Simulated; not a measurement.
## Angle-resolved view of trilayer T-TiS2

How far below the vacuum do the levels of trilayer T-TiS2 lie, and where along the normal do they sit?

Method: DFT, PBEsol, plane-wave PAW, default files, scalar-relativistic.

Report form: the programs' logs are mostly left out.

The database entry behind the starting cell is an old determination (1949), so it need not match the best structure at ambient conditions.

## (1) The structure

It takes space group P-3m1 (No. 164, trigonal). Conventional cell: a = 3.412 Å, b = 3.412 Å, c = 5.695 Å, α = 90.00°, β = 90.00°, γ = 120.00°. Ti has 6 S at 2.43 Å nearest. Nearest to S lie 3 Ti at 2.43 Å. Farther neighbours and most contacts between anions are not listed.

Structure file:

```cif
data_structure
_symmetry_space_group_name_H-M 'P-3m1'
_symmetry_Int_Tables_number 164
_cell_length_a 3.4120
_cell_length_b 3.4120
_cell_length_c 5.6950
_cell_angle_alpha 90.000
_cell_angle_beta 90.000
_cell_angle_gamma 120.000
_cell_volume 57.42
loop_
_atom_site_label
_atom_site_type_symbol
_atom_site_symmetry_multiplicity
_atom_site_Wyckoff_symbol
_atom_site_fract_x
_atom_site_fract_y
_atom_site_fract_z
_atom_site_occupancy
Ti1 Ti 1 a 0.00000 0.00000 0.00000 1
S1 S 2 d 0.66667 0.33333 0.75000 1
```

## (2) The crystal that the slab is cut from

The crystal itself, as given and without relaxation, is the reference for what the surface changes.

Contents of input.yaml:

```yaml
crystal:
  lattice:
    - [3.412, 0.0, 0.0]
    - [-1.706, 2.9548786777, 0.0]
    - [0.0, 0.0, 5.695]
  atoms:
    - { symbol: Ti, position: [0.0, 0.0, 0.0] }
    - { symbol: S, position: [0.6666666667, 0.3333333333, 0.75] }
    - { symbol: S, position: [0.3333333333, 0.6666666667, 0.25] }
kpoints:
  mp_grid: { grid: [12, 12, 6] }
scf:
  occupations: { method: fermi_dirac, width: 0.02 }
  n_extra_bands: 12
hamiltonian:
  xc: pbesol
  pseudopotentials: { kind: paw }
output:
  forces: true
  stress: true
  efg: { contact_densities: true }
  dos:
    projected: true
    de: 0.05
    e_range: [-30, 12]
    nscf_kmesh: { grid: [12, 12, 8] }
```

Started as:

```bash
> dft run input.yaml --threads 2 --pin off --max-ram 6144MiB --backend cpu --events-out ev --progress --plain --runs-dir out
```

Elapsed: 7.6 s, on 2 threads of Arm Neoverse V1, shared host; peak memory 0.42 GiB; 14 s of CPU time.

This step gave:

```
free energy                                    : -4247.7207 eV
energy at zero smearing                        : -4247.7202 eV
smearing term TS                               : 8.95e-4 eV
Fermi energy                                   : 7.712 eV
symmetry operations                            : 12
pressure                                       : -3.549 GPa
zero of energy                                 : Fermi level
share of occupied states in no projected shell : 0.0096 of the occupied states in the window
DOS at the Fermi level                         : 0.2128 states/eV/cell
```

The DOS has structure finer than the step of the table below, so its rows give means over 1 eV, whole bins alone (the curve runs from -15.2 to 10.8 eV). Peaks (eV: height): total -11.8: 7.61, -2.7: 9.45, 1.6: 7.83, 1.8: 6.77; S 3p -4.4: 3.67, -2.7: 5.88, -1.4: 2.47, 3.3: 1.55; Ti 3d -2.7: 3.30, 0.7: 3.50, 1.6: 6.78, 1.8: 5.60; S 3s -11.8: 6.85; Ti 4s -13.2: 0.243, 8.2: 0.423, 9.4: 0.289, 10.2: 0.191.

* holds the states left over by the projection beside any projected weight of its own. Table of DOS by E, zero at the Fermi level; means over each step; values in states/eV/cell:

```
E (eV)   total     S 3p    Ti 3d     S 3s    Ti 4s   Ti 4p*
   -14  0.0555   4.7e-4   2.7e-5   0.0319   0.0229   7.1e-5
   -13   0.797   0.0205  0.00837    0.548    0.215  0.00410
   -12    3.15   0.0522    0.224     2.75   0.0949   0.0204
   -11       0        0        0        0        0        0
   -10       0        0        0        0        0        0
    -9       0        0        0        0        0        0
    -8       0        0        0        0        0        0
    -7       0        0        0        0        0        0
    -6       0        0        0        0        0        0
    -5    1.32    0.945    0.229   0.0274    0.105   0.0147
    -4    2.43     1.84    0.395   0.0702   0.0838   0.0407
    -3    3.84     2.56     1.11   0.0655   0.0447   0.0615
    -2    2.64     2.04    0.472   0.0647   0.0193   0.0491
    -1    1.57     1.28    0.240   0.0194  0.00373   0.0274
     0   0.778    0.267    0.476   0.0108  0.00605   0.0179
     1    2.63    0.496     2.05   0.0167   0.0140   0.0466
     2    2.79    0.427     2.30  0.00896   0.0338   0.0224
     3    2.43    0.858     1.37   0.0709  0.00424    0.120
     4    1.57    0.550    0.870   0.0747  0.00914   0.0687
     5  3.0e-4        0        0        0   6.5e-6   2.9e-4
     6   0.317  0.00974  0.00582  0.00284   0.0148    0.284
     7    1.71   0.0864   0.0274   0.0334    0.221     1.34
     8    2.29    0.129   0.0349   0.0856    0.359     1.68
     9    2.54   0.0828   0.0311   0.0244    0.156     2.25
    10    2.74   0.0685   0.0247   0.0203    0.137     2.48
```

The spectra weight each projected shell by its atomic cross section (Dirac–Hartree–Slater) and angular factor, for unpolarised light with the analyser at 54.7° from the beam. Broadening, on top of any smearing of the DOS itself: a Gaussian of 0.35 eV and a Lorentzian of 0.05 eV plus 0 times the binding energy (full widths), Fermi edge at 300 K. Curves are cut 10 eV under the photon energy, above any shell that the free atom's threshold puts out of reach, or at the lower edge of the window: 10.9 eV at 21.2 eV, 15.2 eV at 150 eV, 15.2 eV at 250 eV, 15.2 eV at 1486.7 eV and 15.2 eV at 5950 eV. Dipole terms alone, which is rough above 3 keV; no background, satellites or final-state effects.

How the area divides among the shells (%):

```
shell  21.2 eV  150 eV  250 eV  1486.7 eV  5950 eV
Ti 4s      0.1     0.6     0.8        2.2      4.0
Ti 3d     39.8    33.8    23.7        4.0      0.5
 S 3s      0.0    18.0    23.4       57.0     80.5
 S 3p     60.0    47.5    52.0       36.7     14.9
```

At this lattice the functional leaves a pressure of -3.5 GPa, which narrows the bands against the functional's own equilibrium. At the Fermi level the DOS is 0.21 states/eV a cell, and on the broadened curves Ti 3d holds 53 % of the total there.

## (3) Relaxation

System of this step: TiS2. The cell holds 9 atoms: 6 S and 3 Ti. Cell: a = 3.412 Å, b = 3.412 Å, c = 29.238 Å, α = 90.0°, β = 90.0°, γ = 120.0°. It derives from TiS2. How the cell was made: sheets cut from a layered crystal; 3 sheets. Regions: L1, 1 atom (1 S); L2, 1 atom (1 Ti); L3, 1 atom (1 S); mid, 1 atom (1 Ti); rest, 5 atoms (4 S and 1 Ti). Vacuum lies along c.

The cut or typed positions aren't at rest, and spectra shift with geometry, so the relaxation comes first. A dispersion term is on, which sets the spacing of the sheets.

Contents of input.yaml:

```yaml
crystal:
  lattice:
    - [3.412, 0.0, 0.0]
    - [-1.706, 2.954878678, 0.0]
    - [0.0, 0.0, 29.2375]
  atoms:
    - { symbol: S, position: [0.333333333, 0.666666667, 0.74348012] }
    - { symbol: Ti, position: [0.0, 0.0, 0.694784096] }
    - { symbol: S, position: [0.666666667, 0.333333333, 0.646088072] }
    - { symbol: S, position: [0.333333333, 0.666666667, 0.548696024] }
    - { symbol: Ti, position: [0.0, 0.0, 0.5] }
    - { symbol: S, position: [0.666666667, 0.333333333, 0.451303976] }
    - { symbol: S, position: [0.333333333, 0.666666667, 0.353911928] }
    - { symbol: Ti, position: [0.0, 0.0, 0.305215904] }
    - { symbol: S, position: [0.666666667, 0.333333333, 0.25651988] }
kpoints:
  mp_grid: { grid: [6, 6, 1] }
scf:
  occupations: { method: fermi_dirac, width: 0.02 }
  n_extra_bands: 9
hamiltonian:
  xc: pbesol
  pseudopotentials: { kind: paw }
  dispersion: d3bj
output:
  forces: true
  write_potential: true
  volumetric_format: []
relax:
  f_tol: 0.03
  max_steps: 45
```

The job ended after 15 s (2 threads; peak memory 0.58 GiB).

Step by step:

```
step  energy less that of the first step (eV)  largest force component (eV/Å)
   1                                   0.0000                          0.3279
   2                                  -0.0809                          0.0639
   3                                  -0.1173                          0.0949
   4                                  -0.1192                          0.0098
```

The run keeps the 12 symmetry operations that it works with, so distortions that break them were not tested.

The atoms that moved most (Å):

```
atom     dx     dy      dz  length
  S9  0.000  0.000   0.422   0.422
  S1  0.000  0.000  -0.422   0.422
 Ti8  0.000  0.000   0.393   0.393
 Ti2  0.000  0.000  -0.393   0.393
  S7  0.000  0.000   0.358   0.358
  S3  0.000  0.000  -0.358   0.358
  S6  0.000  0.000   0.035   0.035
  S4  0.000  0.000  -0.035   0.035
```

The relaxed structure:

```cif
data_structure
_symmetry_space_group_name_H-M 'P 1'
_symmetry_Int_Tables_number 1
_cell_length_a 3.4120
_cell_length_b 3.4120
_cell_length_c 29.2375
_cell_angle_alpha 90.000
_cell_angle_beta 90.000
_cell_angle_gamma 120.000
_cell_volume 294.77
loop_
_atom_site_label
_atom_site_type_symbol
_atom_site_fract_x
_atom_site_fract_y
_atom_site_fract_z
_atom_site_occupancy
S1 S 0.33333 0.66667 0.72906 1
Ti2 Ti 0.00000 0.00000 0.68133 1
S3 S 0.66667 0.33333 0.63385 1
S4 S 0.33333 0.66667 0.54750 1
Ti5 Ti 0.00000 0.00000 0.50000 1
S6 S 0.66667 0.33333 0.45250 1
S7 S 0.33333 0.66667 0.36615 1
Ti8 Ti 0.00000 0.00000 0.31867 1
S9 S 0.66667 0.33333 0.27094 1
```

Numbers from this step:

| Quantity | Value |
| --- | --- |
| free energy | -12745.7231 eV |
| energy at zero smearing | -12745.7212 eV |
| smearing term TS | 0.003653 eV |
| Fermi energy | 2.094 eV |
| work function, upper face | 5.850 eV |
| work function, lower face | 5.850 eV |

The relaxation ends 13 meV an atom lower, with a largest force component of 0.0098 eV/Å.

## (4) Bands by layer

This is the main run. States are solved along the surface zone's path and weighed by where they lie along the normal, since photoemission sees the top layers.

Contents of input.yaml:

```yaml
crystal:
  lattice:
    - [3.4120000002, 0.0, 0.0]
    - [-1.7060000001, 2.9548786779, 0.0]
    - [0.0, 0.0, 29.2375]
  atoms:
    - { symbol: S, position: [0.3333333333, 0.6666666667, 0.7290575775] }
    - { symbol: Ti, position: [0.0, 0.0, 0.6813334238] }
    - { symbol: S, position: [0.6666666667, 0.3333333333, 0.6338513018] }
    - { symbol: S, position: [0.3333333333, 0.6666666667, 0.5475015103] }
    - { symbol: Ti, position: [0.0, 0.0, 0.5] }
    - { symbol: S, position: [0.6666666667, 0.3333333333, 0.4524984897] }
    - { symbol: S, position: [0.3333333333, 0.6666666667, 0.3661486982] }
    - { symbol: Ti, position: [0.0, 0.0, 0.3186665762] }
    - { symbol: S, position: [0.6666666667, 0.3333333333, 0.2709424225] }
kpoints:
  mp_grid: { grid: [12, 12, 1] }
scf:
  occupations: { method: fermi_dirac, width: 0.02 }
  n_extra_bands: 10
hamiltonian:
  xc: pbesol
  pseudopotentials: { kind: paw }
output:
  forces: true
  write_potential: true
  volumetric_format: []
  efg: { contact_densities: true }
  dos:
    projected: true
    de: 0.05
    e_range: [-30, 12]
    method: { smearing: { sigma: 0.12, scheme: gaussian } }
  eigenstates:
    kpoints:
      - [0.33333333, 0.33333333, 0.0]
      - [0.31666667, 0.31666667, 0.0]
      - [0.3, 0.3, 0.0]
      - [0.28333333, 0.28333333, 0.0]
      - [0.26666667, 0.26666667, 0.0]
      - [0.25, 0.25, 0.0]
      # [... 40 more points ...]
      - [0.36666667, 0.26666667, 0.0]
      - [0.35, 0.3, 0.0]
    e_range: [-8.0, 6.0]
    unfold:
      supercell_matrix: [[1, 0, 0], [0, 1, 0], [0, 0, 1]]
      layers:
        axis: 3
        edges: [0.134132, 0.342408, 0.428534, 0.571466, 0.657592, 0.865868]
```

The job ended after 28 s (2 threads; peak memory 0.75 GiB).

This step gave:

```yaml
free_energy: -12743.0660 eV
energy_at_zero_smearing: -12743.0652 eV
smearing_term_ts: 0.001664 eV
fermi_energy: 2.088 eV
dos_at_the_fermi_level: 1.366 states/eV/cell
work_function_upper_face: 5.854 eV
work_function_lower_face: 5.854 eV
```

A(k,E), total over k along the path and E. Zero: Fermi level.

Values in eV⁻¹, 12 rows by 16 columns, each cell a mean:
```
6.6 6.4 5.2 4.6 5.0 4.2 3.4 3.7 4.9 4.4 3.8 3.6 3.6 3.9 5.3 6.6
1.2 1.5 2.3 2.9 3.4 5.3 7.4 6.3 3.9 3.3 2.9 2.3 2.1 3.0 2.3 1.2
0.3 0.3 0.4 0.8 1.8 4.0 7.2 6.0 2.6 1.8 1.4 1.8 2.0 0.8 0.4 0.3
0.4 0.5 1.8 3.2 4.2 5.1 1.9 3.4 5.2 4.6 3.5 2.8 2.7 1.4 0.5 0.4
3.2 4.0 2.9 3.4 4.0 2.1 1.4 1.6 3.0 2.1 3.5 3.7 3.7 4.4 3.8 3.1
6.3 5.5 6.4 5.2 4.2 3.6 4.9 4.1 3.8 5.4 4.7 5.7 6.1 6.3 6.1 6.4
2.5 4.3 3.8 4.4 3.9 3.8 2.6 3.3 3.8 3.8 3.6 3.0 2.8 2.9 4.1 2.5
6.3 4.1 4.6 3.4 2.3 1.5 1.3 1.4 1.9 2.9 3.5 2.4 2.2 2.5 3.2 6.1
3.2 3.4 2.3 1.8 1.8 1.6 1.4 1.5 1.7 1.9 2.6 3.3 2.3 2.8 3.7 3.2
0.3 0.3 0.3 0.2 0.3 0.6 0.9 0.8 0.4 0.2 0.3 1.0 2.2 1.7 0.6 0.3
0.1 0.1 0.1 0.1 0.1 0.1 0.1 0.1 0.1 0.1 0.1 0.2 0.2 0.2 0.1 0.1
0.1 0.1 0.1 0.1 0.1 0.1 0.1 0.1 0.1 0.1 0.1 0.1 0.1 0.1 0.1 0.1
```
Columns: k along the path (Å⁻¹) from 0 to 2.90; rows upwards: E (eV) from -7.7 to 1.64.

A(k,E), top over k along the path and E. Zero: Fermi level.

Ten even steps from '_' (0.01 eV⁻¹) to '@' (2.43 eV⁻¹), each cell a mean:
```
@@@@@@%%##**++++====----------==**####******########%%%%@@@@
********++++==++****++------++**==::................::++****
........::--====++++%%@@%%@@%%**++==::............--==::....
________________....::++@@++::::::::--============::..______
________________..::--##**##==::..................__________
____________..::::==**--..::**++--::::..____________________
________..::--::==++==::::::--====++==--::::::::..__________
______::--::..--====::______..--::::==++++========::....____
----==--..::==----..............--....::::::----==++====----
##**==--==++====::..............::--::::----------==++++**##
==++**##**==========++######++====**++++++****########**++==
::::--==----====--====------====----==::::::::::::::----::::
::----..::++==------::......::------==++--::..........::--::
##++----======--::..............::--==----::::::::::----++##
========--::..........................::::::......::::--====
..........____..........................::::........::::::..
__________________________________________..::::::::..______
____________________________________________________________
____________________________________________________________
____________________________________________________________
____________________________________________________________
____________________________________________________________
```
Columns: k along the path (Å⁻¹) from 0 to 2.90; rows upwards: E (eV) from -7.7 to 1.64.

A(k,E), middle over k along the path and E. Zero: Fermi level.

Ten even steps from '_' (0.02 eV⁻¹) to '@' (2.92 eV⁻¹), each cell a mean:
```
########**++++++==--::------::--++******************########
******++========****++------++**==::................::==++**
......::----====++**%%@@%%@@%%**++==::::..........--==::....
________________....::++@@**--::::::--============::..______
________________::::--%%@@@@==::::................__________
____________..::::--**++::==**==::::::::..__________________
________..::--::==++==......--==++==--::--------::..________
____..::==--..--==++::______::==--==++++==========--::..____
--==++==::::======::..........::--....----------==========--
**++====++**====--..............----::--====--::--====++****
++++++++********++++++######++++++####****####%%%%##**++++++
::::==++++--==++++++**++==++**++++==----::--======++**==::::
::--==--::--==--::::::......::::::--==--::::::........==--::
====--::--==::......................::--::..........::::====
@@**++++++==--::....____________..::::----::::::::::::--++@@
--==++==--::::::::..__________..::::::--==--........::++++--
__________________..::......::....______..--==--======::____
____________________________________________..::::..________
____________________________________________________________
____________________________________________________________
____________________________________________________________
____________________________________________________________
```
Columns: k along the path (Å⁻¹) from 0 to 2.90; rows upwards: E (eV) from -7.7 to 1.64.

Peaks of A(k,E) at the labelled points: for each region the eleven nearest the zero at most, each over 6 % of that point's highest, and the highest may be left out; weight and spread sum the levels within three half widths or 0.3 eV, so near peaks share levels. Peaks of the spectral function, the first 40 of 76 rows:

```
point  weight on  E (eV)  A (1/eV)  weight near the peak  rms spread of levels (eV)
    K      total    -4.5     9.182                     8                      0.202
    K      total    -4.2     8.195                     7                       0.21
    K      total   -3.08     3.467                     3                      0.205
    K      total   -2.62     8.415                     6                      0.153
    K      total   -2.34     9.028                     8                      0.201
    K      total    1.08     7.311                     5                      0.204
    K      total    1.62     9.014                     6                      0.121
    K        top   -4.18     2.389                 1.595                      0.174
    K        top   -3.08      0.79                 0.603                      0.211
    K        top   -2.62     1.883                 1.399                      0.143
    K        top   -2.36      2.18                  1.78                      0.189
    K        top    1.08     2.156                  1.31                      0.193
    K        top    1.64     2.916                  1.78                      0.108
    K     middle   -4.62     3.378                 2.131                      0.109
    K     middle   -3.94     1.236                 0.704                      0.136
    K     middle   -3.08       1.2                 1.145                      0.207
    K     middle   -2.64     2.179                 1.799                      0.285
    K     middle    -2.2     2.465                 1.396                      0.114
    K     middle    1.08     2.419                 1.988                      0.212
    K     middle     1.5     2.841                 2.907                      0.289
    Γ      total    -5.5     2.305                     1                          0
    Γ      total   -4.82       2.4                     1                          0
    Γ      total   -3.96     2.525                     1                          0
    Γ      total   -2.92     12.17                     6                      0.039
    Γ      total   -2.18     2.802                     1                          0
    Γ      total   -1.12     2.716                     1                          0
    Γ      total   -0.04     12.47                     7                      0.103
    Γ      total    0.42     14.24                     8                      0.166
    Γ      total    1.04     3.625                     2                      0.169
    Γ      total    1.42     3.837                     3                      0.216
    Γ        top    -5.5     0.332                 0.132                          0
    Γ        top   -4.82     0.717                 0.311                          0
    Γ        top   -3.96     0.644                 0.258                          0
    Γ        top    -2.9     3.059                 1.446                      0.024
    Γ        top   -2.18     0.642                 0.223                          0
    Γ        top   -1.12     0.712                 0.275                          0
    Γ        top   -0.02     2.689                 1.599                      0.196
    Γ        top    0.42     4.083                 2.157                      0.146
    Γ        top    1.04     0.955                 0.577                      0.168
    Γ        top    1.38     0.984                 0.695                      0.199
```

[end of part 1 of 2]

[Logs are printed without paths, hosts, clocks, repeated set-up lines and the standing remarks that a program may print on its own settings, such as how far it seeks lower states.]

[Hosts, paths, dates, database ids (printed as entryN), source tags and the programs' standing remarks are cut or masked in the printed files.]

[Maps of the electrostatic potential energy from the program leave out the sawtooth potential of an applied field or a dipole correction, so their vacuum need not be flat; work functions include it.]
